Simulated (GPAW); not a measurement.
## How the form of the self-energy moves the gap of H6PbCBr3N (Pm)

It takes space group Pm (No. 6, monoclinic). Conventional cell: a = 6.039 Å, b = 6.060 Å, c = 6.128 Å, α = 90.00°, β = 90.07°, γ = 90.00°. H has 1 N at 1.04 Å nearest. Nearest to H lie 1 N at 1.04 Å. H has 1 C at 1.09 Å nearest. Nearest to H lie 1 C at 1.10 Å. Nearest to Pb lie 6 Br at 2.98 to 3.11 Å. Nearest to C lie 3 H at 1.09 to 1.10 Å and 1 N at 1.49 Å. Farther neighbours and most contacts between anions are not listed.

```
method                         : DFT, LDA, plane waves, PAW (and 1 further level or step)
program                        : GPAW 26.7.0
settings of one run            : cutoff 600 eV, GPAW PAW setups 1.2.1 data release, 2×2×2 k-mesh, nbands 276
cost                           : 3 runs, 19 min in all on 8 MPI ranks of Intel Xeon 6975P-C (Granite Rapids), shared host (the runs of this entry)
notes                          : The cell and positions are those that the Materials Project relaxed with its own functionals (PBE, PBE+U or r2SCAN), kept fixed. Limits: no spin-orbit coupling. Bands and cutoff are finite, so the gap is not at the basis limit. The miss can reach some tenths of an eV and take either sign; the mesh is an error of its own. The 2×2×2 mesh is coarse for this cell, which bears on the long-range parts of exchange and screening. Mesh or cutoff lie under what a gap needs, so these runs test behaviour and cost; their gaps are not to be quoted.
G0W0, Godby-Needs plasmon pole : 3.029 eV
G0W0 with rALDA vertex         : 3.109 eV
known limits                   : not at the basis limit; no spin-orbit coupling; coarse k mesh
```

G0W0 with rALDA vertex: +0.080 eV against G0W0, Godby-Needs plasmon pole, at other bands or cutoff, so not like for like. With the rALDA kernel as a vertex the gap is 2.92 eV (in the polarisability), 3.28 eV (in the self-energy) and 3.20 eV (in both), against 3.03 eV without.

[Paths, hosts, dates, memory and timing lines, banners, echoed tables and standing remarks are left out of the program output.]

[Logs are printed without paths, hosts, clocks, repeated set-up lines and the standing remarks that a program may print on its own settings, such as how far it seeks lower states.]

[Runs of the session that timed out or met a known fault of the program may be left out.]

[Hosts, paths, dates, database ids (printed as entryN), source tags and the programs' standing remarks are cut or masked in the printed files.]
